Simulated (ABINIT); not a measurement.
# CsI (Pm-3m): a self-consistent loop beyond G0W0, cycle by cycle, part 3 of 3

Wanted: G0W0 and self-consistent gaps of CsI (Pm-3m), with the cost of the cycles.

ABINIT 10.8.3; LDA and many-body steps on it, plane waves. Known limits of the many-body steps: not at the basis limit; no spin-orbit coupling; coarse k mesh.

So far. Step 10 (evGW, cycle 1): Against G0W0 in ABINIT (2×2×2 mesh, 71 bands, screening to 106.1 eV, Godby-Needs plasmon pole), the gap moves by +0.688 eV. Step 13 (evGW, cycle 2): Against the cycle before, the gap moves by +0.059 eV.

**15. Screening, 2×2×2 mesh, 71 bands, screening to 106.1 eV**

This step: RPA screening on LDA from quasiparticle energies, plane waves, norm-conserving pseudopotentials.

Contents of run.abi:

```
acell 3*1.0 Angstrom
rprim 
  4.566700000000 0.000000000000 0.000000000000
  0.000000000000 4.566700000000 0.000000000000
  0.000000000000 0.000000000000 4.566700000000
ntypat 2
znucl 55 53
natom 2
typat 1 2
xred 
  0.000000000000 0.000000000000 0.000000000000
  0.500000000000 0.500000000000 0.500000000000
pp_dirpath "pseudos"
pseudos "Cs.upf, I.upf"
ecut 31
ngkpt 2 2 2
nshiftk 1
shiftk 0 0 0
kptopt 1
chksymbreak 0
istwfk *1
occopt 1
irdwfk 1
optdriver 3
nband 71
ecuteps 3.9
inclvkb 2
awtr 1
symchi 1
irdqps 1
gwcalctyp 10
nqptdm 3
qptdm 
  0.5000000000 0.0000000000 0.0000000000
  0.5000000000 0.5000000000 0.0000000000
  0.5000000000 0.5000000000 0.5000000000
indata_prefix "in"
outdata_prefix "out"
tmpdata_prefix "tmp"
```

Contents of mrgscr.stdin:

```
2
merged
q0_SCR
out_SCR
1
```

Command:

```sh
OMP_NUM_THREADS=1 mpirun -n 4 abinit run.abi > log; mrgscr < mrgscr.stdin
```

Numbers of over 12 decimals in the logs are rounded to 6 here.

The log of the run:

```text
.Version 10.8.3 of ABINIT. v10.8.2 released Aug 2026.

 Symmetries : space group Pm -3 m (#221); Bravais cP (primitive cubic)
[... echo of the input left out ...]
== DATASET  1 ==================================================================
-   mpi_nproc: 4, omp_nthreads: 1 (-1 if OMP is not activated)

--- !DatasetInfo
iteration_state: {dtset: 1, }
dimensions: {natom: 2, nkpt: 4, mband: 71, nsppol: 1, nspinor: 1, nspden: 1, mpw: 5400, }
cutoff_energies: {ecut:  31.0, pawecutdg:  -1.0, }
[...]
q-point number  1        q = ( 0.500000, 0.000000, 0.000000) [r.l.u.]
--------------------------------------------------------------------------------
[... chi0 elements left out ...]
  Average fulfillment of the sum rule on Im[epsilon] for q-point    2 :    101.30  [%]

--------------------------------------------------------------------------------
  q-point number  2        q = ( 0.500000, 0.500000, 0.000000) [r.l.u.]
--------------------------------------------------------------------------------
[... chi0 elements left out ...]
  Average fulfillment of the sum rule on Im[epsilon] for q-point    3 :     95.17  [%]

 [... 1 further q-points ...]
```

The job ended after 5.6 s (4 MPI ranks of Arm Neoverse N1, shared host; peak memory 0.19 GiB).

This step gave:

| Property | Result |
| --- | --- |
| plasma frequency | 15.22 eV |
| plane waves in the screening matrix | 251 |

This screening reads the quasiparticle levels of the cycle before.

**16. evGW, cycle 3**

This step: evGW on LDA, plane waves, norm-conserving pseudopotentials.

run.abi: that of step 15 with these lines changed.

```diff
@@ -23,12 +23,10 @@
 irdwfk 1
-optdriver 3
+optdriver 4
 nband 71
-ecuteps 3.9
-inclvkb 2
-awtr 1
-symchi 1
-irdqps 1
 gwcalctyp 10
-nqptdm 3
-qptdm 
+ecutsigx 31
+symsigma 1
+nkptgw 4
+kptgw 
+  0.0000000000 0.0000000000 0.0000000000
   0.5000000000 0.0000000000 0.0000000000
@@ -36,2 +34,11 @@
   0.5000000000 0.5000000000 0.5000000000
+bdgw 
+  1 14
+  1 14
+  1 14
+  1 14
+ecuteps 3.9
+irdscr 1
+ppmodel 1
+irdqps 1
 indata_prefix "in"
```

Command:

```sh
OMP_NUM_THREADS=1 mpirun -n 4 abinit run.abi > log
```

The log of the run:

```text
.Version 10.8.3 of ABINIT. v10.8.2 released Aug 2026.

 Symmetries : space group Pm -3 m (#221); Bravais cP (primitive cubic)
[... echo of the input left out ...]
== DATASET  1 ==================================================================
-   mpi_nproc: 4, omp_nthreads: 1 (-1 if OMP is not activated)

--- !DatasetInfo
iteration_state: {dtset: 1, }
dimensions: {natom: 2, nkpt: 4, mband: 71, nsppol: 1, nspinor: 1, nspden: 1, mpw: 5400, }
cutoff_energies: {ecut:  31.0, pawecutdg:  -1.0, }
[...]
.  kptgw no:  2; Maximum DeltaE = (  -0.270   0.621) for band index:  2
.  kptgw no:  3; Maximum DeltaE = (  -0.501   0.421) for band index:  2
.  kptgw no:  4; Maximum DeltaE = (   0.524   0.073) for band index:  2

== END DATASET(S) ==============================================================
================================================================================

 -outvars: echo values of variables after computation  --------
           etotal      0.0000000000E+00
            nband          71
             nkpt           4
          spgroup         221
 [... the other variables as echoed above ...]

 Calculation completed.
```

Wall time 34 s (4 MPI ranks); peak memory 0.96 GiB.

This step gave:

```yaml
quasiparticle_gap_on_the_mesh: 6.076 eV
gap_of_the_density_functional_on_the_mesh: 3.524 eV
k_of_the_valence_top: 0.5, 0.5, 0
k_of_the_conduction_bottom: 0, 0, 0
least_direct_quasiparticle_gap_on_the_computed_points: 6.166 eV
```

Against the cycle before, the gap moves by +0.006 eV.

**17. Side by side**

Times are wall times on 4 MPI ranks of Arm Neoverse N1, shared host, good to a factor of about two. A run's time includes the screening step that it read.

```
           run   mesh  bands  screening cutoff (eV)  DFT gap (eV)  gap on the mesh (eV)  direct (eV)  ε∞ used  time
          G0W0  2×2×2     71                  106.1         3.524                 5.323        5.415     4.38  18 s
evGW0, cycle 1  2×2×2     71                  106.1         3.524                 5.720        5.813     4.38  42 s
evGW0, cycle 2  2×2×2     71                  106.1         3.524                 5.610        5.701     4.38  42 s
evGW0, cycle 3  2×2×2     71                  106.1         3.524                 5.612        5.704     4.38  42 s
 evGW, cycle 1  2×2×2     71                  106.1         3.524                 6.011        6.101     3.54  46 s
 evGW, cycle 2  2×2×2     71                  106.1         3.524                 6.070        6.160     3.43  46 s
 evGW, cycle 3  2×2×2     71                  106.1         3.524                 6.076        6.166     3.41  46 s
```

**18. Outcome**

```
G0W0           : 5.323 eV
evGW0, cycle 1 : 5.720 eV
evGW0, cycle 2 : 5.610 eV
evGW0, cycle 3 : 5.612 eV
evGW, cycle 1  : 6.011 eV
evGW, cycle 2  : 6.070 eV
evGW, cycle 3  : 6.076 eV
known limits   : not at the basis limit; no spin-orbit coupling; coarse k mesh
```

What this shows: Only the bands that the input lists are updated; the others, empty or deep, keep the functional's energies or take a rigid shift. The evGW loop starts from the last levels of evGW0, so its cycles and time come on top of those. evGW0 ends at 5.61 eV, +0.29 eV from G0W0, after 3 cycles that took 1.7 min beside the first screening; the last moved the gap by 0.002 eV. evGW ends at 6.08 eV, +0.75 eV from G0W0, after 3 cycles that took 2.3 min beside the first screening; the last moved the gap by 0.006 eV. The first cycle of evGW0 takes the full correction, without the factor Z, so it overshoots the one-shot value. Bands and cutoff are finite, so the gap is not at the basis limit. The miss can reach some tenths of an eV and take either sign; the mesh is an error of its own. The 2×2×2 mesh is coarse for this cell, which bears on the long-range parts of exchange and screening. In the updated screening the q = 0 part is built from Kohn-Sham bands under a rigid shift, the other q from the quasiparticle levels. The many-body steps are scalar-relativistic: spin-orbit coupling is not in them.

[Paths, hosts, dates, memory and timing lines, banners, echoed tables and standing remarks are left out of the program output.]

[Logs are printed without paths, hosts, clocks, repeated set-up lines and the standing remarks that a program may print on its own settings, such as how far it seeks lower states.]

[Runs of the session that timed out or met a known fault of the program may be left out.]

[Hosts, paths, dates, database ids (printed as entryN), source tags and the programs' standing remarks are cut or masked in the printed files.]

[G0W0 gaps are taken among the corrected bands and points alone; a level outside them can change the order at an edge.]

[Where the unnamed code stands beside ABINIT at settings called matched, ABINIT's density can come from a denser mesh and the files from another edition; pairs whose starting gaps differed by over 0.03 eV were left out, so agreement reads better than it is.]
